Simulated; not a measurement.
# ZrB2 (P6/mmm): energy less the reference against volume, fitted and tested on a withheld row

System: ZrB2 (P6/mmm), 2 B and 1 Zr in the cell. From the study “ZrB2 (P6/mmm): zone-centre modes under pressure”.

Method: DFT LDA, scalar-relativistic, plane waves, PAW; PAW set soft_1. Settings shared by all rows: cutoff 420 eV. The PAW files were made for PBE; the program adapts parts of them to the functional of the run, but their partial waves stay those of PBE, an approximation that was not tested in this session. Only the zone centre was solved, so an instability at another wavevector cannot show here.

Each row is one cell with its response, relaxed at fixed volume as far as symmetry leaves anything free; energies are extrapolated to zero smearing, and E0 is that at rest; shape and atoms are relaxed in each cell where symmetry leaves them free; all runs use 15×15×12 k points and Methfessel-Paxton smearing of 0.2 eV.

Results; the value marked ? is withheld:

| volume (Å³/atom) | energy less the reference (meV/atom) |
| --- | --- |
| 8.8976 | 95.48 |
| 9.0953 | 58.96 |
| 9.293 | 32.03 |
| 9.4907 | 13.75 |
| 9.6885 | 3.32 |
| 9.7873 | 0.81 |
| 9.8862 | 0.00 |
| 10.084 | 3.12 |
| 10.282 | ? |
| 10.479 | 26.31 |

Q: Choose a law, fit it, and give the withheld energy less the reference (volume = 10.282 Å³/atom).

**Law.** Energy against volume follows the Birch–Murnaghan form, which is a polynomial in the Eulerian strain: third order, a cubic in t = (V/9.7873)^(−2/3) − 1. In symbols, E = c0 + c1 t + c2 t² + c3 t³, with energy less the reference in meV/atom.

**Fit.** Least squares on 9 rows gives c0 = 0.81374, c1 = 244.668, c2 = 18329.6 and c3 = -914.932.

| volume (Å³/atom) | t | computed | fit | computed − fit |
| --- | --- | --- | --- | --- |
| 8.8976 | 0.065598 | 95.48 | 95.479 | 0.001 |
| 9.0953 | 0.0501 | 58.96 | 58.964 | -0.004 |
| 9.293 | 0.035153 | 32.03 | 32.026 | 0.004 |
| 9.4907 | 0.020727 | 13.75 | 13.752 | -0.002 |
| 9.6885 | 0.0067869 | 3.32 | 3.318 | 0.002 |
| 9.7873 | 0 | 0.81 | 0.814 | -0.004 |
| 9.8862 | -0.0066804 | 0.00 | -0.002 | 0.002 |
| 10.084 | -0.019713 | 3.12 | 3.120 | 0.000 |
| 10.479 | -0.044504 | 26.31 | 26.310 | 0.000 |

The slope vanishes at t = -0.006671, so the minimum lies at V = 9.7873 × (1 + t)^(−3/2) = 9.886 Å³/atom. There B = V d²E/dV² = (4/9)(1 + t)² (d²E/dt²) / V = 261 GPa.

**Prediction.** At volume = 10.282 Å³/atom, t = -0.032338, so the law predicts 12.101 meV/atom. The computed value is 12.07 meV/atom, 0.031 below the prediction. The row lies between fitted rows, so this is an interpolation. The miss is 12 times the rms residual of the fit, 0.003.

Measured cost of this study's runs, whether or not they are used above (LDA, ZrB2, 3 atoms, cutoff 420 eV), all on 4 threads of Arm Neoverse V1, shared host:

| run | k-mesh | runs | wall time |
| --- | --- | --- | --- |
| cell relaxation | 9×9×6 | 1 | 2.2 s |
| cell relaxation | 15×15×12 | 11 | 4 to 5 s each |
| DFPT phonons | 15×15×12 | 10 | 17 to 18 s each |

[Hosts, paths, dates, database ids (printed as entryN), source tags and the programs' standing remarks are cut or masked in the printed files.]
